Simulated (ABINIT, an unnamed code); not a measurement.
An input for ABINIT 10.8.3 (GaP (P6_3mc)):

```
acell 3*1.0 Angstrom
rprim 
  3.841718884622 -0.000000000005 0.000000000000
  -1.920859442307 3.327026148284 0.000000000000
  0.000000000000 0.000000000000 6.332932730000
ntypat 2
znucl 31 15
natom 4
typat 1 1 2 2
xred 
  0.666666666667 0.333333333333 0.500054490000
  0.333333333333 0.666666666667 0.000054490000
  0.666666666667 0.333333333333 0.873945510000
  0.333333333333 0.666666666667 0.373945510000
pp_dirpath "pseudos"
pseudos "Ga.upf, P.upf"
ecut 45
ngkpt 3 3 2
nshiftk 1
shiftk 0 0 0
kptopt 1
chksymbreak 0
istwfk *1
occopt 1
irdwfk 1
optdriver 3
nband 90
ecuteps 3.5
inclvkb 2
awtr 1
symchi 1
indata_prefix "in"
outdata_prefix "out"
tmpdata_prefix "tmp"
```

```sh
OMP_NUM_THREADS=1 mpirun -n 8 abinit run.abi > log
```

Estimate wall time and host memory on 8 MPI ranks of Arm Neoverse N1, shared host.

It took 26 s; on shared hardware allow 13 s to 53 s. Peak host memory was 1.8 GiB.

[Paths, hosts, dates, memory and timing lines, banners, echoed tables and standing remarks are left out of the program output.]

[Logs are printed without paths, hosts, clocks, repeated set-up lines and the standing remarks that a program may print on its own settings, such as how far it seeks lower states.]

[Runs of the session that timed out or met a known fault of the program may be left out.]

[Hosts, paths, dates, database ids (printed as entryN), source tags and the programs' standing remarks are cut or masked in the printed files.]

[G0W0 gaps are taken among the corrected bands and points alone; a level outside them can change the order at an edge.]

[Where the unnamed code stands beside ABINIT at settings called matched, ABINIT's density can come from a denser mesh and the files from another edition; pairs whose starting gaps differed by over 0.03 eV were left out, so agreement reads better than it is.]
